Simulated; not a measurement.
# Second-order optical response of GaP

Aim: the second-order susceptibility of GaP, which has no centre of inversion.

Main program and level: unnamed code; DFT, PBE, plane-wave PAW, default files, scalar-relativistic, independent-particle optical response without local fields.

### 1. Set-up

The structure is cubic, space group F-43m (No. 216). Conventional cell: a = 5.451 Å, b = 5.451 Å, c = 5.451 Å, α = 90.00°, β = 90.00°, γ = 90.00°. Nearest to Ga lie 4 P at 2.36 Å. Nearest to P lie 4 Ga at 2.36 Å. Farther neighbours are not listed.

### 2. Ground state and bands

First the ground state: is it a metal or has it a gap?

This step: DFT, PBE, plane-wave PAW, default files, scalar-relativistic, ground state.

Input file input.yaml:

```yaml
crystal:
  lattice:
    - [0.0, 2.72525, 2.72525]
    - [2.72525, 0.0, 2.72525]
    - [2.72525, 2.72525, 0.0]
  atoms:
    - { symbol: Ga, position: [0.0, 0.0, 0.0] }
    - { symbol: P, position: [0.75, 0.75, 0.75] }
kpoints:
  mp_grid: { grid: [7, 7, 7] }
  band_path:
    path:
      - [[0.0, 0.0, 0.0], [0.5, 0.0, 0.5], [0.5, 0.25, 0.75], [0.375, 0.375, 0.75], [0.0, 0.0, 0.0], [0.5, 0.5, 0.5], [0.625, 0.25, 0.625], [0.5, 0.25, 0.75], [0.5, 0.5, 0.5], [0.375, 0.375, 0.75]]
      - [[0.625, 0.25, 0.625], [0.5, 0.0, 0.5]]
    npoints: 6
scf:
  occupations: { method: fermi_dirac, width: 0.05 }
  n_extra_bands: 6
hamiltonian:
  xc: pbe
  pseudopotentials: { kind: paw }
output:
  forces: true
  stress: true
  populations: true
  write_bands: true
  write_density: true
  write_potential: true
  elf: true
  volumetric_format: npy
```

Launch:

```sh
dft run input.yaml --threads 4 --pin off --max-ram 8192MiB --backend cpu --events-out ev --progress --plain --runs-dir out
```

Numbers of over 12 decimals in the logs are rounded to 6 here.

The log of the run:

```text
[...]
Crystal: 2 atoms, lattice volume = 40.481 Å³
Basis set: ecut = 420 eV, 749 PW (Γ), exchange–correlation on 54×54×54 points (8 copies of the dense FFT grid, shifted against one another)
Bands: 15, of which v1, the nominal top of the filled ones, is band 9 counted from 1 (8 counted from 0)
[...]
Space group: F-43m (ITA 216), of the structure as read, at distance tolerance 3.4e-5 Å
k-points: 20 of 343 (time reversal used)
[...]
preconditioner: auto → none  [insulator: Δε(μ)=1.580 eV  Ē_g=17.205 eV  σ=0.050 eV  W_gap=1.00  n_scr=14 (ndim 8)  ℏωp=24.8 eV  f_vac=0.011  D(μ)=0.00/eV (n_scr^D=0)  ε∞_Penn≈3.1]
[...]
SCF 1 converged in 7 iterations: F = -4539.544218 eV  dr2 = 4.63e-8
[...]
SCF converged after 7 iterations
Free energy (F): -4539.544218 eV
[...]
Fermi energy:    7.863518 eV
[...]
```

It took 1.6 s on 4 threads of Arm Neoverse V1, shared host; peak memory 0.31 GiB; 4 s of CPU time.

Read-outs, printed or worked out from the files:

* free energy: -4539.5442 eV
* Fermi energy: 7.864 eV
* gap by band count: 1.591 eV
* electrons: 18
* symmetry operations: 24
* pressure: 2.510 GPa
* volume: 40.48 Å³
* gap on the path: 1.592 eV
* least direct gap on the path: 1.828 eV

There is a gap, 1.59 eV on the path. The cell is left with a pressure of 2.5 GPa, as it stands unrelaxed at this level.

### 3. Spectrum

The spectrum is a sum over vertical transitions between filled and empty bands at the fixed density, so many empty bands are needed.

This step: DFT, PBE, plane-wave PAW, default files, scalar-relativistic, independent-particle optical response without local fields.

input.yaml, the sections that differ from step 2:

```yaml
kpoints:
  mp_grid: { grid: [7, 7, 7] }
scf:
  occupations: { method: fixed }
output:
  optics:
    e_range: [0, 22]
    de: 0.05
    sigma: 0.2
    nscf_kmesh: { grid: [12, 12, 12] }
    bands: { spectra_wanted_up_to: 22 }
# crystal, hamiltonian: as in step 2
```

The log of the run:

```text
[...]
Crystal: 2 atoms, lattice volume = 40.481 Å³
Basis set: ecut = 420 eV, 749 PW (Γ)
Bands: 13, of which v1, the nominal top of the filled ones, is band 9 counted from 1 (8 counted from 0)
Symmetry: 24 space group operations
[...]
k-points: 20 of 343 (time reversal used)
[...]
SCF iter   1: F=—  HF=-4539.545166 eV  |F-HF|=—  |Δ(HF+E_count)|=         —  Δρ=1.51e-3  dr2=1.18e-3  ethr=1.77e-3  ⟨swp⟩=5.0  Hψ=1374  notcnv=0  defer=35
[...]
SCF iter   9: F=-4539.544212 eV  HF=-4539.544212 eV  |F-HF|=9.09e-12  |Δ(HF+E_count)|=  2.91e-11  Δρ=2.00e-7  dr2=7.62e-12  ethr=1.00e-12  ⟨swp⟩=6.4  Hψ=1364  notcnv=0
SCF 1 converged in 9 iterations: F = -4539.544212 eV  dr2 = 7.62e-12
[...]
NSCF: frozen V_eff on 72 k-points
[...]
output.optics: what the bands over the 34 summed would add to eps1, eps2 and the energy-loss function is held between a lower and an upper bound (7 Lanczos steps). eps1, eps2 and their loss function (loss_summed_bands) are given on every row as the summed bands alone make them. Along an axis, on a row where the two bounds hold the loss function to about 1 % of the greater of itself and 0.5 % of |1/eps|, its cell (loss_completed) is given, with the completed eps1 and eps2 that it is formed of (a cell that is left empty reads nan in the table and null in the record). The two bounds hold it so along every axis on all 441 rows up to 22.000 eV. [rest of the remark cut]
SCF converged after 9 iterations
Free energy (F): -4539.544212 eV
[...]
Internal energy: -4539.544212 eV  (E = F + TS)
E sigma→0 (E₀):  -4539.544212 eV
Fermi energy:    7.087828 eV
[...]
--- Band table (eV; the first three rows and the last of 20) ---
  k-point 0: bands = [... 5 lower, -5.4049, 7.0878, 7.0878, 7.0878, 8.9157, 10.9716, 10.9716, 10.9716]
  k-point 1: bands = [... 5 lower, -5.1414, 5.1360, 6.7992, 6.7992, 9.5384, 11.4059, 11.4059, 11.7779]
  k-point 2: bands = [... 5 lower, -4.4115, 2.6147, 6.3116, 6.3116, 9.1263, 11.8835, 11.8835, 14.0040]
  k-point 19: bands = [... 5 lower, -2.4562, 0.6014, 3.2078, 4.2914, 10.6250, 12.4021, 13.4391, 14.1338]
```

It took 8.3 s on 4 threads; peak memory 0.58 GiB.

The column dr2 measures how far the density is from self-consistency, as an energy; F and HF (Harris–Foulkes) agree once it is small.

Read-outs, printed or worked out from the files:

| Property | Result |
| --- | --- |
| electronic dielectric constant ε∞, mean over x, y and z (by symmetry where fewer were run) | 10.90 |
| absorption onset, first axis (α over 10⁴ cm⁻¹, or the direct gap if that lies higher) | 1.903 eV |
| main peak of Im epsilon, first axis | 4.480 eV |
| centre of weight of the strongest loss peak in the window | 15.97 eV |
| photocurrent from vertical transitions in a film 500 nm thick on a perfect mirror (two passes), AM1.5G, no front reflection, all carriers collected | 16.75 mA/cm² |
| least direct gap on the mesh | 1.828 eV |
| bands summed | 34 |
| spectra valid up to | 33.75 eV |
| program's estimate of the k-sum error in Im epsilon | 0.09 % |
| electrons in the f-sum | 9.008 |

The Im ε, any direction has structure finer than the step of the table below, so its rows give means over 1 eV, whole bins alone (the curve runs from 0 to 22 eV). Peaks (eV: height): 4.5: 34.1.

Im ε, any direction against photon energy; means over each step:

```tsv
photon energy (eV)	Im ε, any direction
1	1.6e-4
2	0.692
3	9.86
4	19.7
5	17.9
6	10.1
7	4.73
8	2.72
9	2.16
10	1.42
11	0.906
12	0.612
13	0.437
14	0.323
15	0.226
16	0.191
17	0.230
18	0.193
19	0.225
20	0.199
21	0.149
```

### 4. Second-order susceptibility

Perturbation theory gives the static χ(2) as a third derivative of the energy, with local fields and without empty bands; it vanishes with a centre of inversion.

This step: DFT, PBE, plane-wave PAW, default files, scalar-relativistic, static second-order response by perturbation theory.

input.yaml, the sections that differ from step 3:

```yaml
dielectric:
  raman: true
# crystal, kpoints, scf, hamiltonian: as in step 3
# output: removed
```

The log of the run:

```text
[...]
Crystal: 2 atoms, lattice volume = 40.481 Å³
Basis set: ecut = 420 eV, 749 PW (Γ), exchange–correlation on 54×54×54 points (8 copies of the dense FFT grid, shifted against one another)
Bands: 13, of which v1, the nominal top of the filled ones, is band 9 counted from 1 (8 counted from 0)
[...]
k-points: 64 of 343 (irreducible under 4 space group operations, time reversal used)
[...]
SCF 1 converged in 8 iterations: F = -4539.544218 eV  dr2 = 5.31e-11
[...]
DFPT response loops at Γ: preconditioner auto → none (the input reference at scf.mixing.eps_inf says where Resta's filter doesn't serve); β = 0.50; Broyden in place of MSR1
[...]
Bands: 10, of which v1, the nominal top of the filled ones, is band 9 counted from 1 (8 counted from 0)
k-points: 110
[...]
SCF 1 converged in 7 iterations: F = -4539.548952 eV  dr2 = 2.94e-12
[...]
SCF converged after 8 iterations
Free energy (F): -4539.544218 eV
[...]
Fermi energy:    7.087827 eV
[...]
ε∞ (high-frequency dielectric tensor):
[...]
solved inside a basis spanned on kpoints, on 10×10×10 k-points transformed towards the longest dipole: ε∞ is read to err by 2.9e-2, Z* by 1.4e-2 e (field_mesh: kpoints solves on kpoints); Z* is corrected for what the basis lacks
[...]
```

Wall time 69 s (4 threads); peak memory 0.88 GiB; 4.4 min of CPU time.

Numbers from this step:

```
largest chi(2) component at low energy : 112.7 pm/V
```

Static second-order susceptibility; symmetry ties some of these components together. Chi2, by row:

```tsv
component	χ(2) (pm/V)	d (pm/V)
xyz	-112.7	-56.37
```

### 5. Outcome

```
gap on the path                                                                                                                                     : 1.59 eV
least direct gap on the path                                                                                                                        : 1.83 eV
electronic dielectric constant ε∞, mean over x, y and z (by symmetry where fewer were run) (independent particles)                                  : 10.9
absorption onset, first axis (α over 10⁴ cm⁻¹, or the direct gap if that lies higher)                                                               : 1.90 eV
main peak of Im epsilon, first axis                                                                                                                 : 4.48 eV
centre of weight of the strongest loss peak in the window, first axis                                                                               : 16.0 eV
photocurrent from vertical transitions in a film 500 nm thick on a perfect mirror (two passes), AM1.5G, no front reflection, all carriers collected : 16.8 mA/cm²
largest chi(2) component at low energy (second-order susceptibility)                                                                                : 113 pm/V
```

The largest component at low energy is 113 pm/V. In the base spectrum excitons and phonon-assisted transitions are missing, and so are local fields; PBE gaps are as a rule too small, which pulls the onset down and ε∞ up. In the base run ε includes the program's bounded estimate of what the bands above those summed add.

[Logs are printed without paths, hosts, clocks, repeated set-up lines and the standing remarks that a program may print on its own settings, such as how far it seeks lower states.]

[Hosts, paths, dates, database ids (printed as entryN), source tags and the programs' standing remarks are cut or masked in the printed files.]
